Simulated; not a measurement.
**Ir (Fm-3m) as a conductor: channels at the Fermi level**

Is Ir (Fm-3m) a good ballistic conductor?

Method: plane-wave DFT, LDA, PAW files; ballistic transport by layer matching (Landauer), zero bias.

Most raw output is cut from this account.

## (1) The structure

The structure is cubic, space group Fm-3m (No. 225). The conventional cell has a = 3.831 Å, b = 3.831 Å, c = 3.831 Å, α = 90.00°, β = 90.00°, γ = 90.00°. Nearest to Ir lie 12 Ir at 2.71 Å.

## (2) The bulk crystal

A single point of the primitive cell comes first: the pressure and the density of states show where the cell and the Fermi level stand, and the states by energy give velocity sums over the whole Fermi surface.

The input, input.yaml:

```yaml
crystal:
  lattice:
    - [0.0, 1.9156, 1.9156]
    - [1.9156, 0.0, 1.9156]
    - [1.9156, 1.9156, 0.0]
  atoms:
    - { symbol: Ir, position: [0.0, 0.0, 0.0] }
hamiltonian:
  xc: lda
scf:
  occupations: { method: fermi_dirac, width: 0.1 }
kpoints:
  mp_grid: { grid: [18, 18, 18] }
output:
  states_by_energy: { minimum_broadening: 0.025 }
  dos: { projected: false, e_range: [-8, 6], de: 0.05 }
  forces: true
  stress: true
```

On the command line:

```
dft run input.yaml --threads 2 --pin off --max-ram 4096MiB --backend cpu --events-out ev --progress --plain --runs-dir out
```

Run time: 71 s. Hardware: 2 threads of Intel Xeon 6975P-C (Granite Rapids), shared host; peak memory 1 GiB; 2.2 min of CPU time.

This step gave:

```yaml
free_energy: -11663.4063 eV
energy_at_zero_smearing: -11663.3915 eV
fermi_energy: 25.68 eV
pressure: -5.950 GPa
```

The density of states has structure finer than the step of the table below, so its rows give means over 0.25 eV, whole bins alone (the curve runs from -8 to 6 eV). Peaks (eV: height): -7.050: 1.29, -3.450: 2.27, -2.850: 1.28, -1.700: 1.48, 0.750: 1.59.

Cut short of the highest computed levels, where the bands run out. Table of density of states by energy, zero at the Fermi level; means over each step:

| energy (eV) | density of states (states/eV a cell) |
| --- | --- |
| -7.75 | 0.692 |
| -7.50 | 0.906 |
| -7.25 | 1.13 |
| -7.00 | 1.26 |
| -6.75 | 1.18 |
| -6.50 | 1.12 |
| -6.25 | 1.07 |
| -6.00 | 0.783 |
| -5.75 | 0.768 |
| -5.50 | 1.17 |
| -5.25 | 1.06 |
| -5.00 | 1.06 |
| -4.75 | 1.15 |
| -4.50 | 1.26 |
| -4.25 | 1.35 |
| -4.00 | 1.50 |
| -3.75 | 1.70 |
| -3.50 | 1.88 |
| -3.25 | 1.16 |
| -3.00 | 1.01 |
| -2.75 | 1.03 |
| -2.50 | 0.879 |
| -2.25 | 0.917 |
| -2.00 | 1.12 |
| -1.75 | 1.30 |
| -1.50 | 1.07 |
| -1.25 | 0.887 |
| -1.00 | 0.891 |
| -0.75 | 0.855 |
| -0.50 | 0.842 |
| -0.25 | 0.821 |
| 0.00 | 0.907 |
| 0.25 | 1.03 |
| 0.50 | 1.37 |
| 0.75 | 1.56 |
| 1.00 | 1.13 |
| 1.25 | 0.772 |
| 1.50 | 0.381 |
| 1.75 | 0.270 |
| 2.00 | 0.266 |
| 2.25 | 0.268 |
| 2.50 | 0.269 |
| 2.75 | 0.271 |
| 3.00 | 0.273 |
| 3.25 | 0.273 |
| 3.50 | 0.271 |
| 3.75 | 0.271 |
| 4.00 | 0.270 |
| 4.25 | 0.266 |
| 4.50 | 0.261 |
| 4.75 | 0.255 |
| 5.00 | 0.248 |
| 5.25 | 0.240 |
| 5.50 | 0.231 |
| 5.75 | 0.225 |

The pressure of -5.9 GPa shows that this functional would shrink the cell, by an amount that the stiffness sets; the lattice is kept as given.

## (3) Current along the normal of (100)

The cell is set up so that its first two vectors span the (100) plane. A perfect crystal passes every channel, so the count of right-moving states at the Fermi level is the result. The mesh across the current, 30×30, is finer than the density's, because channels open and close sharply across the zone. Energies from -0.27 to 0.27 eV in steps of 0.036 eV cover the slope of the Fermi function at 300 K, so the program can form a conductance.

System of this step: Ir. It takes space group Fm-3m (No. 225, cubic). Conventional cell: a = 3.831 Å, b = 3.831 Å, c = 3.831 Å, α = 90.00°, β = 90.00°, γ = 90.00°. Nearest to Ir lie 12 Ir at 2.71 Å. built on the (1 0 0) plane.

The input, input.yaml:

```yaml
crystal:
  lattice:
    - [2.7090675001, 0.0, 0.0]
    - [0.0, 2.7090675001, 0.0]
    - [0.0, 0.0, 3.8312]
  atoms:
    - { symbol: Ir, position: [0.0, 0.0, 0.0] }
    - { symbol: Ir, position: [0.5, 0.5, 0.5] }
hamiltonian:
  xc: lda
scf:
  occupations: { method: fermi_dirac, width: 0.1 }
kpoints:
  mp_grid: { grid: [15, 15, 10] }
output:
  transmission:
    leads: [[0, 0]]
    kmesh: [30, 30]
    e_range: [-0.27, 0.27]
    de: 0.036
```

The job ended after 56 s (2 threads; peak memory 0.43 GiB).

This step gave:

```yaml
free_energy: -23326.8114 eV
energy_at_zero_smearing: -23326.7822 eV
fermi_energy: 25.66 eV
cell_area: 7.339 Å²
ballistic_conductance_of_the_lead: 2.07e15 S/m²
estimated_errors_of_the_lead_s_conductance: 0, 5.1, 0 % (band edges, k-mesh, distance from neutral)
lead_conductance_per_cell: 1.956 G₀
```

Per spin. The open channels, zone mean, lead by energy, zero at the Fermi level:

| energy (eV) | open channels, zone mean, lead |
| --- | --- |
| -0.270 | 1.83 |
| -0.234 | 1.85 |
| -0.198 | 1.92 |
| -0.162 | 1.96 |
| -0.126 | 1.96 |
| -0.090 | 1.94 |
| -0.054 | 1.95 |
| -0.018 | 1.96 |
| 0.018 | 1.93 |
| 0.054 | 1.96 |
| 0.090 | 2.05 |
| 0.126 | 2.04 |
| 0.162 | 2.03 |
| 0.198 | 2.03 |
| 0.234 | 2.04 |
| 0.270 | 2.04 |

Open channels over k1 and k2. At -0.0180 eV from the Fermi level (the log's summary may quote the solved energy on the other side of it).

Ten even steps from '0' (0.00) to '9' (4.00), each cell a mean:
```
999554202245555555554220245599
776432222223455555432222223467
444226666666255555266666662244
442272223333366666333332227224
102272234444445554444443227220
022272444444444444444444427222
432272444444444444444444427223
444272444444466666444444427244
444433444445777777754444433444
444447444447789998774444474444
444447444447799999774444474444
444447444447799999774444474444
444434444446778887764444443444
444262444444577777544444426244
442272444444444444444444427224
122272444444444444444444427222
002272244444444444444444227220
432272223333355555333332227223
444245555555255555255555554244
555422222223444444432222222455
998443212234444444443221234489
999444400444444444444400444499
```
Columns: k1 (b1) from -0.5 to 0.467; rows upwards: k2 (b2) from -0.5 to 0.467.

K parallel (0, 0); listed up to 1.5 Å⁻¹. Table of Im kz of the slowest decaying states by energy, zero at the Fermi level:

| energy (eV) | decay 1 (Å⁻¹) | decay 2 (Å⁻¹) |
| --- | --- | --- |
| -0.270 | 0.403 | 0.695 |
| -0.234 | 0.410 | 0.696 |
| -0.198 | 0.417 | 0.698 |
| -0.162 | 0.424 | 0.700 |
| -0.126 | 0.430 | 0.701 |
| -0.090 | 0.437 | 0.703 |
| -0.054 | 0.443 | 0.704 |
| -0.018 | 0.450 | 0.706 |
| 0.018 | 0.456 | 0.707 |
| 0.054 | 0.462 | 0.709 |
| 0.090 | 0.468 | 0.710 |
| 0.126 | 0.474 | 0.712 |
| 0.162 | 0.479 | 0.713 |
| 0.198 | 0.485 | 0.715 |
| 0.234 | 0.491 | 0.716 |
| 0.270 | 0.496 | 0.717 |

The program's largest error estimate for it is 5.1 %, from the k-mesh.

By hand: G/A = G0 N/A = 7.748×10⁻⁵ S × 1.956 / 7.339×10⁻²⁰ m² = 2.07×10¹⁵ S/m², with N the thermal mean of the channels per spin.

## (4) Current along the normal of (110)

The cell is set up so that its first two vectors span the (110) plane. A perfect crystal passes every channel, so the count of right-moving states at the Fermi level is the result.

This run holds the same structure in another cell (b 2.709 → 3.831 Å, c 3.831 → 2.709 Å).

The input, input.yaml:

```yaml
crystal:
  lattice:
    - [2.7090675001, 0.0, 0.0]
    - [0.0, 3.8312, 0.0]
    - [0.0, 0.0, 2.7090675001]
  atoms:
    - { symbol: Ir, position: [0.0, 0.0, 0.0] }
    - { symbol: Ir, position: [0.5, 0.5, 0.5] }
hamiltonian:
  xc: lda
scf:
  occupations: { method: fermi_dirac, width: 0.1 }
kpoints:
  mp_grid: { grid: [15, 10, 15] }
output:
  transmission:
    leads: [[0, 0]]
    kmesh: [30, 22]
    e_range: [-0.27, 0.27]
    de: 0.036
```

Run time: 90 s. Hardware: 2 threads; peak memory 0.42 GiB.

Numbers from this step:

```
cell area                                  : 10.38 Å²
ballistic conductance of the lead          : 2.05e15 S/m²
estimated errors of the lead's conductance : 0, 3.7, 0.1 % (band edges, k-mesh, distance from neutral)
lead conductance per cell                  : 2.747 G₀
```

Per spin. The open channels, zone mean, lead by energy, zero at the Fermi level:

| energy (eV) | open channels, zone mean, lead |
| --- | --- |
| -0.270 | 2.62 |
| -0.234 | 2.66 |
| -0.198 | 2.65 |
| -0.162 | 2.71 |
| -0.126 | 2.71 |
| -0.090 | 2.72 |
| -0.054 | 2.69 |
| -0.018 | 2.69 |
| 0.018 | 2.78 |
| 0.054 | 2.82 |
| 0.090 | 2.87 |
| 0.126 | 2.82 |
| 0.162 | 2.84 |
| 0.198 | 2.87 |
| 0.234 | 2.90 |
| 0.270 | 2.88 |

Open channels over k1 and k2. At -0.0180 eV from the Fermi level (the log's summary may quote the solved energy on the other side of it).

Ten even steps from '0' (0.00) to '9' (6.00):
```
000066655555556665555555666000
000065556665555555556665556000
000035666666655555666666653000
000113666666665556666666631100
011153333333336563333333335111
311153333333365556333333335111
665511333333655555633333311556
666651333333556665533333315666
996661333335556665553333316669
999665333335566666553333356699
999665633335566666553333656699
999665333335566666553333356699
996661333335556665553333316669
666651333333556665533333315666
665511333333655555633333311556
311153333333365556333333335111
011153333333336563333333335111
000113666666665556666666631100
000035666666655555666666653000
000065556665555555556665556000
000066655555556665555555666000
000066663333666666633336666000
```
Columns: k1 (b1) from -0.5 to 0.467; rows upwards: k2 (b2) from -0.5 to 0.455.

K parallel (0, 0); listed up to 1.5 Å⁻¹. Table of Im kz of the slowest decaying states by energy, zero at the Fermi level:

| energy (eV) | decay 1 (Å⁻¹) | decay 2 (Å⁻¹) | decay 3 (Å⁻¹) | decay 4 (Å⁻¹) |
| --- | --- | --- | --- | --- |
| -0.270 | 0.458 | 0.482 | 0.694 | 1.05 |
| -0.234 | 0.465 | 0.482 | 0.695 | 1.05 |
| -0.198 | 0.472 | 0.482 | 0.696 | 1.05 |
| -0.162 | 0.479 | 0.482 | 0.698 | 1.05 |
| -0.126 | 0.482 | 0.485 | 0.699 | 1.06 |
| -0.090 | 0.482 | 0.491 | 0.700 | 1.06 |
| -0.054 | 0.482 | 0.497 | 0.701 | 1.06 |
| -0.018 | 0.482 | 0.503 | 0.702 | 1.06 |
| 0.018 | 0.482 | 0.509 | 0.704 | 1.07 |
| 0.054 | 0.482 | 0.514 | 0.705 | 1.07 |
| 0.090 | 0.482 | 0.520 | 0.706 | 1.07 |
| 0.126 | 0.482 | 0.525 | 0.707 | 1.07 |
| 0.162 | 0.482 | 0.530 | 0.708 | 1.08 |
| 0.198 | 0.482 | 0.535 | 0.709 | 1.08 |
| 0.234 | 0.482 | 0.540 | 0.710 | 1.08 |
| 0.270 | 0.482 | 0.545 | 0.711 | 1.08 |

The ballistic conductance of the lead is 2.1e15 S/m², 0.71 % under the 2.1e15 S/m² of the last finished run, within the error estimates, leads' steps apart, of 5.1 and 3.7 %.

## (5) Current along the normal of (111)

The cell is set up so that its first two vectors span the (111) plane. A perfect crystal passes every channel, so the count of right-moving states at the Fermi level is the result.

System of this step: Ir. Symmetry: Fm-3m, No. 225, cubic system. The conventional cell has a = 3.831 Å, b = 3.831 Å, c = 3.831 Å, α = 90.00°, β = 90.00°, γ = 90.00°. Nearest to Ir lie 12 Ir at 2.71 Å. built on the (1 1 1) plane.

The input, input.yaml:

```yaml
crystal:
  lattice:
    - [2.7090675001, 0.0, 0.0]
    - [-1.35453375, 2.3461212756, 0.0]
    - [0.0, 0.0, 6.635833054]
  atoms:
    - { symbol: Ir, position: [0.0, 0.0, 0.0] }
    - { symbol: Ir, position: [0.3333333333, 0.6666666667, 0.3333333333] }
    - { symbol: Ir, position: [0.6666666667, 0.3333333333, 0.6666666667] }
hamiltonian:
  xc: lda
scf:
  occupations: { method: fermi_dirac, width: 0.1 }
kpoints:
  mp_grid: { grid: [17, 17, 6] }
output:
  transmission:
    leads: [[0, 0]]
    kmesh: [36, 36]
    e_range: [-0.27, 0.27]
    de: 0.036
```

Run time: 67 s. Hardware: 2 threads; peak memory 0.46 GiB; 79 s of CPU time.

Numbers from this step:

| Quantity | Value |
| --- | --- |
| free energy | -34990.2136 eV |
| energy at zero smearing | -34990.1708 eV |
| Fermi energy | 25.63 eV |
| cell area | 6.356 Å² |
| ballistic conductance of the lead | 1.95e15 S/m² |
| estimated errors of the lead's conductance | 0, 3.5, 0.2 % (band edges, k-mesh, distance from neutral) |
| lead conductance per cell | 1.603 G₀ |

Per spin. Open channels, zone mean, lead against energy, zero at the Fermi level:

| energy (eV) | open channels, zone mean, lead |
| --- | --- |
| -0.270 | 1.51 |
| -0.234 | 1.52 |
| -0.198 | 1.54 |
| -0.162 | 1.56 |
| -0.126 | 1.57 |
| -0.090 | 1.57 |
| -0.054 | 1.58 |
| -0.018 | 1.60 |
| 0.018 | 1.63 |
| 0.054 | 1.60 |
| 0.090 | 1.61 |
| 0.126 | 1.59 |
| 0.162 | 1.59 |
| 0.198 | 1.63 |
| 0.234 | 1.72 |
| 0.270 | 1.70 |

Open channels over k1 and k2. At -0.0180 eV from the Fermi level (the log's summary may quote the solved energy on the other side of it).

Values, 12 rows by 16 columns, each cell a mean:
```
1.85 1.78 1.67 1.22 1.00 1.00 1.67 1.67 2.00 1.33 1.04 0.96 1.00 1.00 1.04 1.11
1.37 1.74 2.26 2.19 1.52 1.67 1.78 2.15 1.85 1.78 1.44 0.85 1.15 0.93 0.93 1.15
1.00 1.37 1.89 1.96 2.00 2.00 2.00 2.00 2.00 2.00 1.22 1.00 1.00 1.07 1.07 1.00
1.00 1.00 1.89 1.89 2.00 2.00 2.00 2.00 2.00 1.93 1.81 1.37 1.00 1.00 0.74 0.96
1.37 1.74 1.81 1.89 2.00 2.00 2.00 2.00 2.00 2.00 2.00 1.85 1.56 1.85 1.37 1.15
1.96 1.74 2.15 2.00 2.00 2.00 2.00 2.00 2.00 2.00 2.00 2.00 2.00 2.22 1.63 2.00
1.67 1.52 1.89 2.19 1.85 2.00 2.00 2.00 2.00 2.00 2.00 2.00 2.00 1.85 2.19 1.67
1.30 0.93 1.48 1.33 1.56 1.85 2.00 2.00 2.00 2.00 2.00 2.00 2.00 1.70 1.63 1.33
1.00 0.93 0.93 1.00 1.00 1.44 1.67 1.96 2.00 2.00 2.00 2.00 2.00 1.70 1.37 1.00
1.00 1.00 1.04 0.96 1.00 1.00 1.89 2.19 2.00 1.78 1.67 1.67 1.85 2.00 2.19 1.22
1.30 0.78 1.07 1.15 0.85 1.00 1.41 1.63 1.89 2.26 1.74 1.67 1.59 2.33 1.67 1.67
1.78 1.19 1.22 1.00 1.00 1.15 1.15 1.89 1.96 1.52 1.30 1.00 1.00 1.37 1.44 1.96
```
Columns: k1 (b1) from -0.5 to 0.472; rows upwards: k2 (b2) from -0.5 to 0.472.

K parallel (0, 0); listed up to 1.5 Å⁻¹. Im kz of the slowest decaying states against energy, zero at the Fermi level:

| energy (eV) | decay 1 (Å⁻¹) | decay 2 (Å⁻¹) | decay 3 (Å⁻¹) |
| --- | --- | --- | --- |
| -0.270 | 0.135 | 0.546 | 0.705 |
| -0.234 | 0.140 | 0.553 | 0.706 |
| -0.198 | 0.144 | 0.561 | 0.708 |
| -0.162 | 0.149 | 0.568 | 0.709 |
| -0.126 | 0.153 | 0.574 | 0.710 |
| -0.090 | 0.157 | 0.581 | 0.712 |
| -0.054 | 0.161 | 0.588 | 0.713 |
| -0.018 | 0.164 | 0.594 | 0.714 |
| 0.018 | 0.168 | 0.600 | 0.715 |
| 0.054 | 0.171 | 0.606 | 0.716 |
| 0.090 | 0.174 | 0.612 | 0.718 |
| 0.126 | 0.178 | 0.617 | 0.719 |
| 0.162 | 0.181 | 0.623 | 0.720 |
| 0.198 | 0.184 | 0.628 | 0.721 |
| 0.234 | 0.187 | 0.633 | 0.722 |
| 0.270 | 0.189 | 0.638 | 0.723 |

The ballistic conductance of the lead is 2.0e15 S/m², 4.7 % under the 2.1e15 S/m² of the last finished run, no more than the error estimates, leads' steps apart, of 3.7 and 3.5 % together.

## (6) Current along the normal of (211)

The cell is set up so that its first two vectors span the (211) plane. A perfect crystal passes every channel, so the count of right-moving states at the Fermi level is the result.

System of this step: Ir. Symmetry: Fm-3m, No. 225, cubic system. The conventional cell has a = 3.831 Å, b = 3.831 Å, c = 3.831 Å, α = 90.00°, β = 90.00°, γ = 90.00°. Ir has 12 Ir at 2.71 Å nearest. built on the (2 1 1) plane.

The input, input.yaml:

```yaml
crystal:
  lattice:
    - [6.635833054, 0.0, 0.0]
    - [0.0, 2.7090675001, 0.0]
    - [0.0, 0.0, 4.6922425513]
  atoms:
    - { symbol: Ir, position: [0.0, 0.0, 0.0] }
    - { symbol: Ir, position: [0.3333333333, 0.5, 0.1666666667] }
    - { symbol: Ir, position: [0.6666666667, 0.0, 0.3333333333] }
    - { symbol: Ir, position: [0.0, 0.5, 0.5] }
    - { symbol: Ir, position: [0.3333333333, 0.0, 0.6666666667] }
    - { symbol: Ir, position: [0.6666666667, 0.5, 0.8333333333] }
hamiltonian:
  xc: lda
scf:
  occupations: { method: fermi_dirac, width: 0.1 }
kpoints:
  mp_grid: { grid: [6, 15, 9] }
output:
  transmission:
    leads: [[0, 0]]
    kmesh: [14, 30]
    e_range: [-0.27, 0.27]
    de: 0.036
```

Run time: 15 min. Hardware: 2 threads; peak memory 0.96 GiB; 18 min of CPU time.

This step gave:

* free energy: -69980.4315 eV
* energy at zero smearing: -69980.3437 eV
* Fermi energy: 25.66 eV
* cell area: 17.98 Å²
* ballistic conductance of the lead: 2.03e15 S/m²
* estimated errors of the lead's conductance: 0, 3.8, 0 % (band edges, k-mesh, distance from neutral)
* lead conductance per cell: 4.709 G₀

Per spin. Open channels, zone mean, lead against energy, zero at the Fermi level:

| energy (eV) | open channels, zone mean, lead |
| --- | --- |
| -0.270 | 4.51 |
| -0.234 | 4.52 |
| -0.198 | 4.6 |
| -0.162 | 4.61 |
| -0.126 | 4.67 |
| -0.090 | 4.67 |
| -0.054 | 4.65 |
| -0.018 | 4.67 |
| 0.018 | 4.71 |
| 0.054 | 4.81 |
| 0.090 | 4.87 |
| 0.126 | 4.86 |
| 0.162 | 4.9 |
| 0.198 | 4.88 |
| 0.234 | 4.96 |
| 0.270 | 4.95 |

Open channels over k1 and k2. At -0.0180 eV from the Fermi level (the log's summary may quote the solved energy on the other side of it).

Ten even steps from '0' (0.53) to '9' (7.73), each cell a mean:
```
21445777775441
22244566654422
44566788876654
22345566655432
44444555554444
44444665664444
44454467644544
44456678766544
44668886888664
44677897987764
44778899988774
44677897987764
44668886888664
44557778777554
44454477744544
44444565654444
44444655564444
32445567655442
33567888887653
22234555554322
21345677765431
01445777775441
```
Columns: k1 (b1) from -0.5 to 0.429; rows upwards: k2 (b2) from -0.5 to 0.467.

K parallel (0, 0); listed up to 1.5 Å⁻¹. Table of Im kz of the slowest decaying states by energy, zero at the Fermi level:

| energy (eV) | decay 1 (Å⁻¹) | decay 2 (Å⁻¹) | decay 3 (Å⁻¹) | decay 4 (Å⁻¹) |
| --- | --- | --- | --- | --- |
| -0.270 | 0.447 | 0.459 | 0.640 | 0.704 |
| -0.234 | 0.448 | 0.467 | 0.641 | 0.705 |
| -0.198 | 0.450 | 0.474 | 0.643 | 0.707 |
| -0.162 | 0.451 | 0.480 | 0.644 | 0.708 |
| -0.126 | 0.452 | 0.487 | 0.646 | 0.710 |
| -0.090 | 0.453 | 0.494 | 0.647 | 0.711 |
| -0.054 | 0.455 | 0.500 | 0.648 | 0.713 |
| -0.018 | 0.456 | 0.506 | 0.650 | 0.714 |
| 0.018 | 0.457 | 0.512 | 0.651 | 0.715 |
| 0.054 | 0.458 | 0.518 | 0.652 | 0.717 |
| 0.090 | 0.459 | 0.524 | 0.653 | 0.718 |
| 0.126 | 0.460 | 0.529 | 0.655 | 0.719 |
| 0.162 | 0.462 | 0.535 | 0.656 | 0.721 |
| 0.198 | 0.463 | 0.540 | 0.657 | 0.722 |
| 0.234 | 0.464 | 0.545 | 0.658 | 0.723 |
| 0.270 | 0.465 | 0.551 | 0.659 | 0.724 |

The ballistic conductance of the lead is 2.0e15 S/m², 3.9 % over the 2.0e15 S/m² of the last finished run, no more than the error estimates, leads' steps apart, of 3.5 and 3.8 % together.

(Part 1 of 2 ends here.)

[Logs are printed without paths, hosts, clocks, repeated set-up lines and the standing remarks that a program may print on its own settings, such as how far it seeks lower states.]

[Hosts, paths, dates, database ids (printed as entryN), source tags and the programs' standing remarks are cut or masked in the printed files.]
